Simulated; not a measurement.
**ThAs (Fm-3m): phonon inputs changed**

Which inputs matter for the phonons of ThAs (Fm-3m), and which break the run?

Method: DFT PBEsol, scalar-relativistic, plane waves, PAW.

Most raw output is cut from this account.

## 1. Starting point

Symmetry: Fm-3m, No. 225, cubic system. Conventional cell: a = 5.972 Å, b = 5.972 Å, c = 5.972 Å, α = 90.00°, β = 90.00°, γ = 90.00°. Nearest to Th lie 6 As at 2.99 Å. Nearest to As lie 6 Th at 2.99 Å. Farther neighbours are not listed.

Structure file:

```cif
data_structure
_symmetry_space_group_name_H-M 'P 1'
_symmetry_Int_Tables_number 1
_cell_length_a 4.2228
_cell_length_b 4.2228
_cell_length_c 4.2228
_cell_angle_alpha 60.000
_cell_angle_beta 60.000
_cell_angle_gamma 60.000
_cell_volume 53.25
loop_
_atom_site_label
_atom_site_type_symbol
_atom_site_fract_x
_atom_site_fract_y
_atom_site_fract_z
_atom_site_occupancy
Th1 Th 0.00000 0.00000 0.00000 1
As2 As 0.50000 0.50000 0.50000 1
```

## 2. Zone-centre response

The zone centre comes first: it holds the modes that light can see, as far as symmetry allows. No field response is asked, since the mesh shows no gap.

File input.yaml:

```yaml
crystal:
  lattice:
    - [0.0, 2.986, 2.986]
    - [2.986, 0.0, 2.986]
    - [2.986, 2.986, 0.0]
  atoms:
    - { symbol: Th, position: [0.0, 0.0, 0.0] }
    - { symbol: As, position: [0.5, 0.5, 0.5] }
kpoints:
  mp_grid: { grid: [12, 12, 12] }
hamiltonian:
  xc: pbesol
scf:
  occupations: { method: methfessel_paxton, width: 0.2 }
output:
  eigenvalues: true
phonons:
  method: dfpt
```

Started as:

```console
$ dft run input.yaml --threads 8 --pin off --max-ram 16384MiB --backend cpu --events-out ev --progress --plain --runs-dir out
```

The job ended after 3 s (8 threads of AMD EPYC 9R45, shared host; peak memory 1 GiB; 18 s of CPU time).

This step gave:

```
volume per atom                                         : 26.62 Å³
gap on the k-mesh                                       : 0 eV
sum-rule residual before enforcement                    : 3.51e-5 eV/Å²
point group                                             : m-3m
highest optical mode at the zone centre (no LO-TO term) : 193.4 cm⁻¹
lowest optical zone-centre mode                         : 193.4 cm⁻¹
```

Patterns of degenerate modes are one choice out of their space. The modes at Γ (shares of kinetic energy by element, %):

| mode | frequency (cm⁻¹) | symmetry | Th % | As % |
| --- | --- | --- | --- | --- |
| 1 | 0.0 | acoustic | 76 | 24 |
| 2 | 0.0 | acoustic | 76 | 24 |
| 3 | 0.0 | acoustic | 76 | 24 |
| 4 | 193.4 | T1u | 24 | 76 |
| 5 | 193.4 | T1u | 24 | 76 |
| 6 | 193.4 | T1u | 24 | 76 |

Displacements in mode 5 (193.4 cm⁻¹), the largest set to 1:
```
Th1 -0.32  0.00  0.00
As2  1.00  0.00  0.00
```

Before it was imposed, the acoustic sum rule was missed by 3.5e-5 eV/Å². Small misses are needed for a sound result but don't prove that mesh and cutoff are converged. The lowest optical mode is real, 193 cm⁻¹.

## 3. The dispersion

Stability and thermal properties need the whole zone. Linear response on a 4×4×4 q mesh gives force constants as far as a supercell of that size would.

Edit input.yaml of step 2 so:

```diff
@@ -18 +18,8 @@
   method: dfpt
+  qmesh: [4, 4, 4]
+  temperatures: { t_max: 400, t_step: 50 }
+  qpath:
+    path:
+      - [[0.0, 0.0, 0.0], [0.5, 0.0, 0.5], [0.625, 0.25, 0.625]]
+      - [[0.375, 0.375, 0.75], [0.0, 0.0, 0.0], [0.5, 0.5, 0.5], [0.5, 0.25, 0.75], [0.5, 0.0, 0.5]]
+    npoints: 10
```

It took 73 s on 8 threads; peak memory 4.6 GiB; 8.9 min of CPU time.

This step gave:

```
sum-rule residual before enforcement                       : 3.14e-5 eV/Å²
lowest frequency on the path                               : 0 cm⁻¹
highest frequency on the path or at a solved wavevector    : 193.4 cm⁻¹
mean frequency                                             : 128.5 cm⁻¹
Debye temperature (second moment)                          : 258 K
logarithmic mean frequency                                 : 116.4 cm⁻¹
lowest mode on the q mesh (acoustic modes at Γ apart)      : 42.88 cm⁻¹
zero-point energy per atom                                 : 23.91 meV
heat capacity at 300 K                                     : 24.05 J/(mol atoms K)
vibrational entropy at 300 K                               : 39.94 J/(mol atoms K)
edges of the widest gap between branches, on path and mesh : 104.2, 169.5 cm⁻¹
```

Frequencies (cm⁻¹) solved at each irreducible wavevector; negative means imaginary. Frequencies by wavevector, by row:

| q in reciprocal lattice units | star | mode 1 | mode 2 | mode 3 | mode 4 | mode 5 | mode 6 |
| --- | --- | --- | --- | --- | --- | --- | --- |
| 0 0 0 | 1 | 0 | 0 | 0 | 193.4 | 193.4 | 193.4 |
| 0 0 0.25 | 8 | 63.9 | 63.9 | 79.5 | 183.5 | 184.2 | 184.2 |
| 0 0 -0.5 | 4 | 91.6 | 91.6 | 104.2 | 169.5 | 169.5 | 181.8 |
| 0 0.25 0.25 | 6 | 42.9 | 42.9 | 93.6 | 177.1 | 185.6 | 185.6 |
| 0 0.25 -0.5 | 24 | 79.8 | 80.4 | 87.8 | 177 | 177.5 | 180.4 |
| 0 0.25 -0.25 | 12 | 56.9 | 90.3 | 100.7 | 173.6 | 178.8 | 179.8 |
| 0 -0.5 -0.5 | 3 | 66 | 66 | 75.2 | 180 | 181.6 | 181.6 |
| 0.25 -0.5 -0.25 | 6 | 71.5 | 71.5 | 96.3 | 175.5 | 180.1 | 180.1 |

Symmetry leaves 8 wavevectors to solve. The lowest mode among them, the acoustic zeros apart, lies at q = (0, 0.25, 0.25) and is real, 42.9 cm⁻¹.

## 4. Test: looser force threshold

The change under test: looser force threshold. Small displacements give small forces, which a loose threshold can swamp. Against the base run the input also has finite displacements, to which this key belongs, in place of linear response, in the unit cell and a cap on SCF iterations.

input.yaml, the sections that differ from step 3:

```yaml
scf:
  occupations: { method: methfessel_paxton, width: 0.2 }
  max_iter: 90
phonons:
  method: fd
  supercell: [1, 1, 1]
  dr2_threshold: 0.0001
  amplitude: 0.002
# crystal, kpoints, hamiltonian, output: as in step 3
```

Elapsed: 1.3 s, on 8 threads; peak memory 0.73 GiB.

Numbers from this step:

| Item | Value |
| --- | --- |
| sum-rule residual before enforcement | 0.4352 eV/Å² |
| highest optical mode at the zone centre (no LO-TO term) | 193.1 cm⁻¹ |
| lowest optical zone-centre mode | 193.1 cm⁻¹ |

Patterns of degenerate modes are one choice out of their space. Modes at Γ, with each element's share of the kinetic energy:

| mode | frequency (cm⁻¹) | symmetry | Th % | As % |
| --- | --- | --- | --- | --- |
| 1 | 0.0 | acoustic | 76 | 24 |
| 2 | 0.0 | acoustic | 76 | 24 |
| 3 | 0.0 | acoustic | 76 | 24 |
| 4 | 193.1 | T1u | 24 | 76 |
| 5 | 193.1 | T1u | 24 | 76 |
| 6 | 193.1 | T1u | 24 | 76 |

With finite displacements and looser force threshold in place of linear response, the modes at Γ move by up to 0.3 cm⁻¹.

## 5. Test: spin polarisation on

The change under test: spin polarisation on. A non-magnetic cell should fall back to the same result. Against the base run the input also has no q mesh and Gaussian smearing of 0.05 eV.

File input.yaml:

```yaml
crystal:
  lattice:
    - [0.0, 2.986, 2.986]
    - [2.986, 0.0, 2.986]
    - [2.986, 2.986, 0.0]
  atoms:
    - { symbol: Th, position: [0.0, 0.0, 0.0], spin: 1.0 }
    - { symbol: As, position: [0.5, 0.5, 0.5] }
kpoints:
  mp_grid: { grid: [12, 12, 12] }
hamiltonian:
  xc: pbesol
scf:
  occupations: { method: gaussian, width: 0.05 }
output:
  eigenvalues: true
  populations: true
magnetization:
  spin_polarized: true
phonons:
  method: dfpt
```

It took 5.8 s on 8 threads; peak memory 1.4 GiB.

This step gave:

| Item | Value |
| --- | --- |
| sum-rule residual before enforcement | 4.16e-5 eV/Å² |
| highest optical mode at the zone centre (no LO-TO term) | 193.2 cm⁻¹ |
| lowest optical zone-centre mode | 193.2 cm⁻¹ |

Patterns of degenerate modes are one choice out of their space. Modes at Γ, with each element's share of the kinetic energy:

| mode | frequency (cm⁻¹) | symmetry | Th % | As % |
| --- | --- | --- | --- | --- |
| 1 | 0.0 | acoustic | 76 | 24 |
| 2 | 0.0 | acoustic | 76 | 24 |
| 3 | 0.0 | acoustic | 76 | 24 |
| 4 | 193.2 | T1u | 24 | 76 |
| 5 | 193.2 | T1u | 24 | 76 |
| 6 | 193.2 | T1u | 24 | 76 |

With spin polarisation on the modes at Γ move by up to 0.2 cm⁻¹.

## 6. Test: a typed displacement of 0.01 Å

The change under test: a typed displacement of 0.01 Å. A short step drowns in force noise and a long one picks up anharmonic terms. Against the base run the input also has finite displacements, to which this key belongs, in place of linear response, in a 2×2×2 supercell.

File input.yaml:

```yaml
crystal:
  lattice:
    - [0.0, 2.986, 2.986]
    - [2.986, 0.0, 2.986]
    - [2.986, 2.986, 0.0]
  atoms:
    - { symbol: Th, position: [0.0, 0.0, 0.0] }
    - { symbol: As, position: [0.5, 0.5, 0.5] }
kpoints:
  mp_grid: { grid: [12, 12, 12] }
hamiltonian:
  xc: pbesol
scf:
  occupations: { method: methfessel_paxton, width: 0.2 }
output:
  eigenvalues: true
phonons:
  method: fd
  supercell: [2, 2, 2]
  temperatures: { t_max: 400, t_step: 50 }
  qpath:
    path:
      - [[0.0, 0.0, 0.0], [0.5, 0.0, 0.5], [0.625, 0.25, 0.625]]
      - [[0.375, 0.375, 0.75], [0.0, 0.0, 0.0], [0.5, 0.5, 0.5], [0.5, 0.25, 0.75], [0.5, 0.0, 0.5]]
    npoints: 10
  amplitude: 0.01
```

Run time: 14 s. Hardware: 8 threads; peak memory 3.4 GiB; 1.7 min of CPU time.

Numbers from this step:

```
atoms in the supercell                                  : 16
sum-rule residual before enforcement                    : 1.13e-4 eV/Å²
logarithmic mean frequency                              : 116.3 cm⁻¹
highest optical mode at the zone centre (no LO-TO term) : 193.4 cm⁻¹
lowest optical zone-centre mode                         : 193.4 cm⁻¹
zero-point energy per atom                              : 23.89 meV
vibrational entropy at 300 K                            : 39.96 J/(mol atoms K)
```

Patterns of degenerate modes are one choice out of their space. The modes at Γ (shares of kinetic energy by element, %):

(Unchanged from step 2.)

With finite displacements and a typed displacement of 0.01 Å in place of linear response, the modes at Γ move by less than 0.1 cm⁻¹.

## 7. Outcome

```json
{"highest optical mode at the zone centre (no LO-TO term), base": "193 cm⁻¹", "lowest optical zone-centre mode, base": "193 cm⁻¹", "highest optical mode at the zone centre (no LO-TO term), looser force threshold": "193 cm⁻¹", "lowest optical zone-centre mode, looser force threshold": "193 cm⁻¹", "highest optical mode at the zone centre (no LO-TO term), spin polarisation on": "193 cm⁻¹", "lowest optical zone-centre mode, spin polarisation on": "193 cm⁻¹", "highest optical mode at the zone centre (no LO-TO term), a typed displacement of 0.01 Å": "193 cm⁻¹", "lowest optical zone-centre mode, a typed displacement of 0.01 Å": "193 cm⁻¹"}
```

In words: With finite displacements and looser force threshold in place of linear response, the modes at Γ move by up to 0.3 cm⁻¹. With spin polarisation on the modes at Γ move by up to 0.2 cm⁻¹. With finite displacements and a typed displacement of 0.01 Å in place of linear response, the modes at Γ move by less than 0.1 cm⁻¹. The volume was held at that of the database entry and not relaxed, so the modes belong to a cell under -1.49 GPa at this level. With no gap, or one that is small against the smearing, the frequencies hang on the k mesh and the smearing, most of all near Kohn anomalies. The base run is without spin polarisation, although the cell has an odd electron count. Spin-orbit coupling is left out, which can matter for the heavy elements here. A phonon run warned that its eigensolver left some bands unconverged in a pass. These are harmonic frequencies at zero temperature: anharmonic shifts, linewidths and thermal expansion are left out.

[Logs are printed without paths, hosts, clocks, repeated set-up lines and the standing remarks that a program may print on its own settings, such as how far it seeks lower states.]

[Hosts, paths, dates, database ids (printed as entryN), source tags and the programs' standing remarks are cut or masked in the printed files.]
